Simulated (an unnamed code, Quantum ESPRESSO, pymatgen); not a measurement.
# Te3As2 (Kalgoorlieite): a ladder of relaxations against experiment

The experiment: a structure determination of Te3As2 (Kalgoorlieite) (Inorganic Chemistry 54 9936 2015; from the Crystallography Open Database) gives coordinates of symmetry C2/m and, in the standard setting, a = 14.3370 Å, b = 4.0150 Å, c = 9.8870 Å, β = 95.06°, at 300 K. Of 3 other database entries left by a screen for date, conditions and known doubts (one for each paper, copies merged, outliers from papers on other subjects dropped), 3 agree within 0.3 % on the edges; their volumes differ by -0.3 to +0.5 %. The calculations give a static lattice, without the thermal and zero-point expansion that the measured cell holds, so a cell somewhat smaller than measured can be the better one. How near does each level of theory come, and at what cost?

Calculated with the unnamed code; plane-wave DFT, scalar-relativistic, without spin-orbit coupling; levels PBEsol, LDA and r2SCAN, program as each step says.

## (1) The structure

It takes space group C2/m (No. 12, monoclinic). The conventional cell has a = 14.337 Å, b = 4.015 Å, c = 9.887 Å, α = 90.00°, β = 95.06°, γ = 90.00°. Nearest to Te lie 3 As at 2.72 to 2.98 Å. Te has 1 As at 2.64 Å nearest. Te has 3 As at 2.78 to 2.82 Å nearest. Nearest to As lie 3 Te at 2.64 to 2.72 Å. Nearest to As lie 6 Te at 2.78 to 2.98 Å. Farther neighbours and most contacts between anions are not listed.

## (2) PBEsol, the base run

PBEsol is the base level; it sets the cell against which the other runs are read. The cutoff is 420 eV.

input.yaml reads:

```yaml
crystal:
  lattice:
    - [7.1685, -2.0075, 0.0]
    - [7.1685, 2.0075, 0.0]
    - [-0.8720225976, 0.0, 9.8484692003]
  atoms:
    - { symbol: Te, position: [0.0289, 0.0289, 0.2884] }
    - { symbol: Te, position: [0.9711, 0.9711, 0.7116] }
    - { symbol: Te, position: [0.778, 0.778, 0.3406] }
    - { symbol: Te, position: [0.222, 0.222, 0.6594] }
    - { symbol: Te, position: [0.3747, 0.3747, 0.0363] }
    - { symbol: Te, position: [0.6253, 0.6253, 0.9637] }
    - { symbol: As, position: [0.6129, 0.6129, 0.4404] }
    - { symbol: As, position: [0.3871, 0.3871, 0.5596] }
    - { symbol: As, position: [0.201, 0.201, 0.1408] }
    - { symbol: As, position: [0.799, 0.799, 0.8592] }
kpoints:
  mp_grid: { grid: [9, 9, 4] }
scf:
  occupations: { method: fermi_dirac, width: 0.05 }
hamiltonian:
  xc: pbesol
  pseudopotentials: { kind: paw, paw: { folder: soft_1 }, xc_functional: pbe }
relax:
  f_tol: 0.01
  max_steps: 60
  cell: { stress_tol: 0.02 }
output:
  forces: true
  stress: true
  write_density: true
  write_potential: true
  elf: true
  volumetric_format: npy
```

On the command line:

```sh
dft run input.yaml --threads 8 --pin off --max-ram 16384MiB --backend cpu --events-out ev --progress --plain --runs-dir out
```

Numbers of over 12 decimals in the logs are rounded to 6 here.

The log of the run:

```text
Engine: dft, aarch64-unknown-linux-gnu
Pseudopotentials: kind: paw
Pseudopotential: Te, paw, valence charge 16, recommended cutoff 420 eV (normal), soft_1/Te.paw
Pseudopotential: As, paw, valence charge 15, recommended cutoff 420 eV (normal), soft_1/As.paw
Functional definition: PBEsol
  exchange = pbesol_x
  correlation = pbesol_c
Crystal: 10 atoms, lattice volume = 283.454 Å³
Basis set: ecut = 420 eV, 5555 PW (Γ), exchange–correlation on 100×100×144 points (8 copies of the dense FFT grid, shifted against one another)
Bands: 94, of which v1, the nominal top of the filled ones, is band 78 counted from 1 (77 counted from 0)
Symmetry: 4 space group operations
Space group: C2/m (ITA 12), of the structure as read, at distance tolerance 6.6e-5 Å
k-points: 95 of 324
Non-local potential: Te, projectors of the file, l = 0: 2, l = 1: 2, l = 2: 2, l = 3: 1
Non-local potential: As, projectors of the file, l = 0: 2, l = 1: 2, l = 2: 3, l = 3: 1
PAW form: soft (Blöchl's): semilocal exchange-correlation on the pseudo side does not see the compensation charge
PAW frozen core: Te, regenerated for the run's functional, and the local potential with it (the file was generated under x = pbe(κ = 0.804, μ = 0.219515), c = pbe(β = 0.066725))
PAW frozen core: As, regenerated for the run's functional, and the local potential with it (the file was generated under x = pbe(κ = 0.804, μ = 0.219515), c = pbe(β = 0.066725))
PAW one-centre angular grid: Te, 590 points (default); XC on 64 Gauss nodes
PAW one-centre angular grid: As, 590 points (default); XC on 64 Gauss nodes
Initial density: superposition of atomic densities (chi_scale 0.1, normalization cell, long waves kept (reshape's long-wave potential 0.04 eV rms))
Initial wavefunctions: pseudopotential atomic-orbital guess
Functional: x = pbesol(κ = 0.804, μ = 0.123457), c = pbesol(β = 0.046)
SCF iter   1: F=—  HF=-60662.004488 eV  |F-HF|=—  |Δ(HF+E_count)|=         —  Δρ=1.74e-2  dr2=9.97e-1  ethr=3.10e-3  ⟨swp⟩=6.8  Hψ=35040  notcnv=0  defer=115
preconditioner: auto → Resta (q_TF=auto, 2.470 Å⁻¹)  ε∞=4.5  [insulator: Δε(μ)=0.513 eV  Ē_g=8.796 eV  σ=0.050 eV  W_gap=0.99  n_scr=66 (ndim 8)  ℏωp=16.5 eV  f_vac=0.010  D(μ)=0.01/eV (n_scr^D=0)  ε∞_Penn≈4.5]
SCF iter   2: F=—  HF=-60661.846013 eV  |F-HF|=—  |Δ(HF+E_count)|=   1.58e-1  Δρ=9.48e-3  dr2=2.02e-1  ethr=6.39e-4  ⟨swp⟩=3.0  Hψ=12210  notcnv=0  defer=541
SCF iter   3: F=—  HF=-60661.817458 eV  |F-HF|=—  |Δ(HF+E_count)|=   2.86e-2  Δρ=3.26e-3  dr2=4.72e-2  ethr=1.29e-4  ⟨swp⟩=2.2  Hψ=13021  notcnv=0  defer=541
SCF iter   4: F=—  HF=-60661.810963 eV  |F-HF|=—  |Δ(HF+E_count)|=   6.49e-3  Δρ=7.60e-4  dr2=3.33e-3  ethr=3.02e-5  ⟨swp⟩=2.0  Hψ=13927  notcnv=0  defer=541
SCF iter   5: F=—  HF=-60661.810930 eV  |F-HF|=—  |Δ(HF+E_count)|=   3.26e-5  Δρ=2.64e-4  dr2=3.21e-4  ethr=2.14e-6  ⟨swp⟩=2.0  Hψ=9568  notcnv=0  defer=541
SCF iter   6: F=—  HF=-60661.810963 eV  |F-HF|=—  |Δ(HF+E_count)|=   3.27e-5  Δρ=1.06e-4  dr2=4.65e-5  ethr=2.06e-7  ⟨swp⟩=2.0  Hψ=12470  notcnv=0  defer=541
SCF iter   7: F=—  HF=-60661.811081 eV  |F-HF|=—  |Δ(HF+E_count)|=   1.18e-4  Δρ=3.60e-5  dr2=4.93e-6  ethr=2.98e-8  ⟨swp⟩=2.0  Hψ=13081  notcnv=0  defer=541
SCF iter   8: F=—  HF=-60661.811083 eV  |F-HF|=—  |Δ(HF+E_count)|=   2.51e-6  Δρ=1.09e-5  dr2=4.31e-7  ethr=3.16e-9  ⟨swp⟩=2.0  Hψ=12569  notcnv=0  defer=541
SCF iter   9: F=-60661.811084 eV  HF=-60661.811084 eV  |F-HF|=5.97e-8  |Δ(HF+E_count)|=   3.62e-7  Δρ=3.54e-6  dr2=5.77e-8  ethr=6.41e-11  ⟨swp⟩=9.2  Hψ=58983  notcnv=0
SCF 1 converged in 9 iterations: F = -60661.811084 eV  dr2 = 5.77e-8
  greatest PAW one-centre occupation: 0.999 electrons in one spin orbital (limit 2), on the As atom at site 9 (counted from 0), in its partial waves of l = 2
relax step   1: F+E_penalty+E_count = -60661.81108379 eV  Δ(F+E_penalty+E_count) = +0.000e0 eV  max|allowed force component| = 2.944e-1 eV/Å  Δτ_max = 0.0000 Å  P = -0.553 GPa  Ω = 283.454 Å³  (9 SCF iters, dr2 threshold 1.00e-7 eV, accepted)
[... from here on, the SCF cycles and remarks between the steps are left out ...]
relax step   2: F+E_penalty+E_count = -60661.82643779 eV  Δ(F+E_penalty+E_count) = -1.535e-2 eV  max|allowed force component| = 1.824e-1 eV/Å  Δτ_max = 0.0968 Å  P = +0.973 GPa  Ω = 271.618 Å³  energy of the carried Pulay correction = +2.313e-3 eV  (6 SCF iters, dr2 threshold 1.00e-6 eV, accepted)
relax step   3: F+E_penalty+E_count = -60661.86143826 eV  Δ(F+E_penalty+E_count) = -3.500e-2 eV  max|allowed force component| = 4.587e-2 eV/Å  Δτ_max = 0.0529 Å  P = +0.040 GPa  Ω = 277.005 Å³  energy of the carried Pulay correction = +1.248e-3 eV  (6 SCF iters, dr2 threshold 1.00e-6 eV, accepted)
relax step   4: F+E_penalty+E_count = -60661.86367141 eV  Δ(F+E_penalty+E_count) = -2.233e-3 eV  max|allowed force component| = 3.211e-2 eV/Å  Δτ_max = 0.0117 Å  P = +0.030 GPa  Ω = 276.039 Å³  energy of the carried Pulay correction = +1.438e-3 eV  (5 SCF iters, dr2 threshold 1.31e-7 eV, accepted)
relax step   5: F+E_penalty+E_count = -60661.86343370 eV  Δ(F+E_penalty+E_count) = +2.377e-4 eV  max|allowed force component| = 3.051e-2 eV/Å  Δτ_max = 0.0222 Å  P = -0.031 GPa  Ω = 276.371 Å³  energy of the carried Pulay correction = +1.373e-3 eV  (6 SCF iters, dr2 threshold 6.44e-8 eV, rejected (line search))
relax step   6: F+E_penalty+E_count = -60661.86479917 eV  Δ(F+E_penalty+E_count) = -1.128e-3 eV  max|allowed force component| = 1.253e-2 eV/Å  Δτ_max = 0.0087 Å  P = -0.012 GPa  Ω = 275.878 Å³  energy of the carried Pulay correction = +1.470e-3 eV  (10 SCF iters, accepted)
relax step   7: F+E_penalty+E_count = -60661.86513941 eV  Δ(F+E_penalty+E_count) = -3.402e-4 eV  max|allowed force component| = 5.785e-3 eV/Å  Δτ_max = 0.0107 Å  P = -0.012 GPa  Ω = 275.720 Å³  energy of the carried Pulay correction = +1.500e-3 eV  (6 SCF iters, dr2 threshold 9.81e-9 eV, accepted)
relax step   8: F+E_penalty+E_count = -60661.86510283 eV  Δ(F+E_penalty+E_count) = +3.658e-5 eV  max|allowed force component| = 8.395e-3 eV/Å  Δτ_max = 0.0041 Å  P = +0.024 GPa  Ω = 275.594 Å³  energy of the carried Pulay correction = +1.525e-3 eV  (7 SCF iters, dr2 threshold 1.80e-9 eV, rejected (line search))
relax step   9: F+E_penalty+E_count = -60661.86517405 eV  Δ(F+E_penalty+E_count) = -3.464e-5 eV  max|allowed force component| = 6.463e-4 eV/Å  Δτ_max = 0.0018 Å  P = -0.000 GPa  Ω = 275.683 Å³  energy of the carried Pulay correction = +1.508e-3 eV  (9 SCF iters, accepted)
relax step  10: F+E_penalty+E_count = -60661.86369670 eV  Δ(F+E_penalty+E_count) = +1.477e-3 eV  max|allowed force component| = 5.992e-4 eV/Å  Δτ_max = 0.0000 Å  P = -0.001 GPa  Ω = 275.683 Å³  stress off target by 3.24e-3 GPa  SCF on the basis re-selected at this cell (its energy is not comparable with the rows above)  (7 SCF iters)
basis re-selected at this cell: Δ(F+E_penalty+E_count) = +1.477e-3 eV, ΔP = -0.001 GPa vs the last step (what re-selecting the basis moved, of the pressure what is left beyond the Pulay correction that the steps carried, after the strain that the cell walked since its last selection, with what the two solves' SCF thresholds leave and, on support functions, any second-order correction that the steps lacked; it is no m [...]
SCF converged after 7 iterations
Free energy (F): -60661.863697 eV
Harris-Foulkes:  -60661.863697 eV  (|F-HF|=2.18e-11)
Internal energy: -60661.862741 eV  (E = F + TS)
E sigma→0 (E₀):  -60661.863219 eV
Entropy (-TS):   -0.000956 eV (-0.096 meV/atom)
Fermi energy:    9.639033 eV
--- Per-component energies (eV) ---
  E_band       = -2492.899919
  E_kinetic    = 1418.857756
  E_local      = -17769.622946  (includes V_loc(G=0)·N_el)
  E_nonlocal   = -1160.001695
  E_hartree    = 9371.889120
  E_xc         = -1009.128470
  E_vxc        = -905.918924  (∫ρ·V_xc dr)
  E_paw        = -35439.544147  (= ΣΔE_a)
  E_vpaw       = -2819.992865  (= ΣTr[D̂ρ^β])
  E_aug_tail   = 0.000484  (compensation charges beyond the density's cutoff)
  E_ewald      = -16080.427431
  E_core_change = 6.114588  (= ΣΔE_core)
  E_smearing   = -0.000956  (= −TS)
  E_closure    = -0.000000  (closes the sum)
  Σ components = -60661.863697   (vs F -60661.863697, Δ=0.00e0)
--- Forces (eV/Å), atoms counted from 1 ---
  atom   1  Te    -0.00013996     0.00000000     0.00004523
  atom   2  Te     0.00013996    -0.00000000    -0.00004523
  atom   3  Te    -0.00059917    -0.00000000    -0.00029116
  atom   4  Te     0.00059917     0.00000000     0.00029116
  atom   5  Te     0.00000113    -0.00000000     0.00024038
  atom   6  Te    -0.00000113     0.00000000    -0.00024038
  atom   7  As     0.00022827     0.00000000     0.00040211
  atom   8  As    -0.00022827    -0.00000000    -0.00040211
  atom   9  As    -0.00028384    -0.00000000     0.00036522
  atom  10  As     0.00028384     0.00000000    -0.00036522
  max |Σ_I F_I| component: 1.63e-19 eV/Å
--- Stress (GPa, compression-positive) ---
       -0.002381       0.000000      -0.001141
        0.000000       0.000969       0.000000
       -0.001141       0.000000      -0.001724
  P = ⅓ Tr σ = -0.0010 GPa (-0.010 kbar)
--- Band table (eV; the first three rows and the last of 95) ---
  k-point 0: bands = [... 74 lower, 8.6666, 8.9765, 9.0359, 9.0387, 10.6598, 10.7859, 10.9285, 11.0709, ... 12 higher]
  k-point 1: bands = [... 74 lower, 8.9115, 9.0170, 9.1976, 9.4487, 10.0228, 10.5430, 10.8553, 11.0218, ... 12 higher]
  k-point 2: bands = [... 74 lower, 8.8596, 9.0903, 9.1996, 9.2884, 10.2314, 10.4737, 10.5275, 10.8161, ... 12 higher]
  k-point 94: bands = [... 74 lower, 8.2701, 8.6147, 8.6982, 8.7748, 10.8681, 10.9686, 11.0082, 11.0618, ... 12 higher]
--- Relaxed structure (9 steps of the walk, 7 accepted, 1 SCFs on fresh bases) ---
  F+E_penalty+E_count = -60661.86369670 eV   max|allowed force component| = 5.992e-4 eV/Å   (the final SCF, on the basis selected at the relaxed cell)
  cell:  # Å, volume = 275.6830 Å³
    - [7.070690, -2.012886, -0.066679]
    - [7.070690, 2.012886, -0.066679]
    - [-0.951731, -3.4307304427245976e-17, 9.693963]
  atoms:
    - { symbol: Te, position: [0.029242, 0.029242, 0.285283] }
    - { symbol: Te, position: [0.970758, 0.970758, 0.714717] }
    - { symbol: Te, position: [0.781678, 0.781678, 0.340781] }
    - { symbol: Te, position: [0.218322, 0.218322, 0.659219] }
    - { symbol: Te, position: [0.376647, 0.376647, 0.038263] }
    - { symbol: Te, position: [0.623353, 0.623353, 0.961737] }
    - { symbol: As, position: [0.615352, 0.615352, 0.447615] }
    - { symbol: As, position: [0.384648, 0.384648, 0.552385] }
    - { symbol: As, position: [0.200473, 0.200473, 0.141432] }
    - { symbol: As, position: [0.799527, 0.799527, 0.858568] }
```

It took 3 min on 8 threads of Arm Neoverse V2, shared host; peak memory 2.4 GiB; 24 min of CPU time.

The PAW files were generated with PBE; the program regenerates their frozen core and local potential for this functional.

Step by step:

```tsv
step	energy less that of the first step (eV)	largest force component (eV/Å)	pressure (GPa)	volume (Å³)
1	0.0000	0.2944	-0.55	283.45
2	-0.0154	0.1824	0.97	271.62
3	-0.0504	0.0459	0.04	277.01
4	-0.0526	0.0321	0.03	276.04
5	-0.0523	0.0305	-0.03	276.37
6	-0.0537	0.0125	-0.01	275.88
7	-0.0541	0.0058	-0.01	275.72
8	-0.0540	0.0084	0.02	275.59
9	-0.0541	0.0006	0.00	275.68
10*	-0.0526	0.0006	0.00	275.68
```

Relaxation steps marked * repeat the geometry before them on a plane-wave basis chosen anew for their cell, so energy and pressure can jump there. Relaxation steps 5, 8 were tried and not accepted.

Forces are held to the 4 operations that the run works with; a distortion that breaks them can't arise in this run.

```tsv
cell as run	before	after	change
a (Å)	7.444	7.352	-1.2 %
b (Å)	7.444	7.352	-1.2 %
c (Å)	9.887	9.741	-1.5 %
α (°)	94.87	95.91	+1.1 %
β (°)	94.87	95.91	+1.1 %
γ (°)	31.29	31.78	+1.6 %
volume (Å³/atom)	28.35	27.57	-2.7 %
```

The atoms that moved most (Å, as changes of fractional coordinates times the final cell):

```tsv
atom	dx	dy	dz	length
As8	-0.028	0.000	-0.070	0.075
As7	0.028	0.000	0.070	0.075
Te3	0.052	0.000	0.001	0.052
Te4	-0.052	0.000	-0.001	0.052
Te5	0.026	0.000	0.019	0.032
Te6	-0.026	0.000	-0.019	0.032
Te2	-0.008	0.000	0.030	0.031
Te1	0.008	0.000	-0.030	0.031
```

The relaxed structure:

```xyz
10
Lattice="7.0707 -2.0129 -0.0667 7.0707 2.0129 -0.0667 -0.9517 0.0000 9.6940" Properties=species:S:1:pos:R:3 pbc="T T T"
Te    0.1420    0.0000    2.7616
Te   13.0476    0.0000    6.7990
Te   10.7297    0.0000    3.1993
Te    2.4600    0.0000    6.3613
Te    5.2899    0.0000    0.3207
Te    7.8998    0.0000    9.2399
As    8.2759    0.0000    4.2571
As    4.9137    0.0000    5.3035
As    2.7004    0.0000    1.3443
As   10.4893    0.0000    8.2163
```

Conventional cell: a = 14.1420 Å (-1.36 %), b = 4.0258 Å (+0.27 %), c = 9.7406 Å (-1.48 %), β = 96.15° (+1.09°); volume 27.568 Å³ an atom.

PBEsol: volume error -2.7 %.

Valence density in the ac plane of the conventional cell at fractional y = 0.000, with atoms of Te and As within 0.2 Å of it. It is the smooth field of the valence electrons, not physical close to the nuclei.

Values in e/Å³, 13 rows by 16 columns, each cell a mean:
```
 0  0  0  0  0  1  1  0  0  6  8  0  1  1  0  0
 0  0  0  0  0  0  0  0  0  1  1  0 13  8  0  0
 1  0  0  0  0  0  0  0  0  0  0  0  4  2  0  2
 3  0  0  4  1  0  0  0  0  0  0  0  0  0  1 11
 1  0  1 11  2  0  1  0  0  0  0  0  0  0  0  3
 0  0  0  1  0  4 17  0  0  0  0  0  0  0  0  0
 0  0  0  0  0  2  4  0  0  6  5  0  0  0  0  0
 0  0  0  0  0  0  0  0  0  9  6  1  3  1  0  0
 6  1  0  0  0  0  0  0  0  0  0  1 12  2  0  1
10  2  0  0  0  0  0  0  0  0  0  0  2  0  0  1
 1  0  2 10  0  0  0  0  0  0  0  0  0  0  0  0
 0  0  3 12  0  2  3  0  0  0  0  0  0  0  0  0
 0  0  0  0  0  6  9  0  0  2  3  0  0  0  0  0
```
Columns run along a (14.1 Å), rows up along c (9.7 Å), edges of the conventional cell, whose origin can differ from the input's. Atoms in or near the plane, at fractional coordinates: Te at (0.03, 0.29), Te at (0.97, 0.71), Te at (0.78, 0.34), Te at (0.22, 0.66), Te at (0.38, 0.04), Te at (0.62, 0.96), As at (0.62, 0.45), As at (0.38, 0.55), As at (0.20, 0.14), As at (0.80, 0.86).

Electrostatic potential energy in the ac plane of the conventional cell at fractional y = 0.000, with atoms of Te and As within 0.2 Å of it. With pseudopotentials it is smooth inside the atoms' cores, unlike the true potential.

Ten even steps from '0' (-23 eV) to '9' (21 eV), each cell a mean:
```
8888887778775100047776218940577656778888
8888888888877544577876216711664343477888
8888888888887777788887510015653896367887
6778888888888888888887765567744996367766
2578887777777888888888877777753553576421
0267877533467788888888888888775445764034
3167774111036777777888888888877777761299
0267761289216776677788888888888888762166
2677761288126643346788888888888888775100
6788763010156347635788877777888888877655
7888876434665389945777765567788888887777
8888887777776368636777534435777777888888
8888888888877533467776359954676667788888
7777788888887766778876369944652114678887
4335778888888888888877435435511520478876
0201578888888888888877654566407970477762
6960477777888888888887777777404730577740
7940577666778888888888888887630014777730
0103665333577888888888888887765567788751
4456753786367777777888888888777778888775
7777744997367632357788888777888888888877
8888753674465112016788777667788888888888
8888764334663079505787752125778888888888
8888877667763078315777502301677777788888
```
Columns run along a (14.1 Å; values clipped at the 3rd and 97th percentile), rows up along c (9.7 Å), edges of the conventional cell, whose origin can differ from the input's. Atoms in or near the plane, at fractional coordinates: Te at (0.03, 0.29), Te at (0.97, 0.71), Te at (0.78, 0.34), Te at (0.22, 0.66), Te at (0.38, 0.04), Te at (0.62, 0.96), As at (0.62, 0.45), As at (0.38, 0.55), As at (0.20, 0.14), As at (0.80, 0.86).

## (3) LDA

LDA binds too strongly as a rule, so it should give a small cell.

Edit input.yaml of step 2 so:

```diff
@@ -21,3 +21,3 @@
 hamiltonian:
-  xc: pbesol
+  xc: lda
   pseudopotentials: { kind: paw, paw: { folder: soft_1 }, xc_functional: pbe }
@@ -30,5 +30 @@
   stress: true
-  write_density: true
-  write_potential: true
-  elf: true
-  volumetric_format: npy
```

The log of the run:

```text
[...]
Crystal: 10 atoms, lattice volume = 283.454 Å³
Basis set: ecut = 420 eV, 5555 PW (Γ)
Bands: 94, of which v1, the nominal top of the filled ones, is band 78 counted from 1 (77 counted from 0)
Symmetry: 4 space group operations
[...]
k-points: 95 of 324
[...]
- { symbol: Te, position: [0.782070, 0.782070, 0.341788] }
    - { symbol: Te, position: [0.217930, 0.217930, 0.658212] }
    - { symbol: Te, position: [0.377856, 0.377856, 0.039400] }
    - { symbol: Te, position: [0.622144, 0.622144, 0.960600] }
    - { symbol: As, position: [0.613591, 0.613591, 0.447843] }
    - { symbol: As, position: [0.386409, 0.386409, 0.552157] }
    - { symbol: As, position: [0.199973, 0.199973, 0.141554] }
    - { symbol: As, position: [0.800027, 0.800027, 0.858446] }
[key lines of the parts left out:]
SCF converged after 7 iterations
Free energy (F): -60058.443315 eV
Fermi energy:    9.879297 eV
P = ⅓ Tr σ = -0.0065 GPa (-0.065 kbar)
```

Elapsed: 1.9 min, on 8 threads; peak memory 2.3 GiB; 15 min of CPU time.

Conventional cell: a = 13.9471 Å (-2.72 %), b = 4.0067 Å (-0.21 %), c = 9.6602 Å (-2.29 %), β = 96.43° (+1.37°); volume 26.822 Å³ an atom.

LDA: volume error -5.4 %, against -2.7 % for PBEsol; the edges move by 1.38 % at most.

(Part 1 of 2 ends here.)

[Logs are printed without paths, hosts, clocks, repeated set-up lines and the standing remarks that a program may print on its own settings, such as how far it seeks lower states.]

[Hosts, paths, dates, database ids (printed as entryN), source tags and the programs' standing remarks are cut or masked in the printed files.]

[Quantum ESPRESSO's closing line is left out.]

[This study's Quantum ESPRESSO runs used version 7.5.]
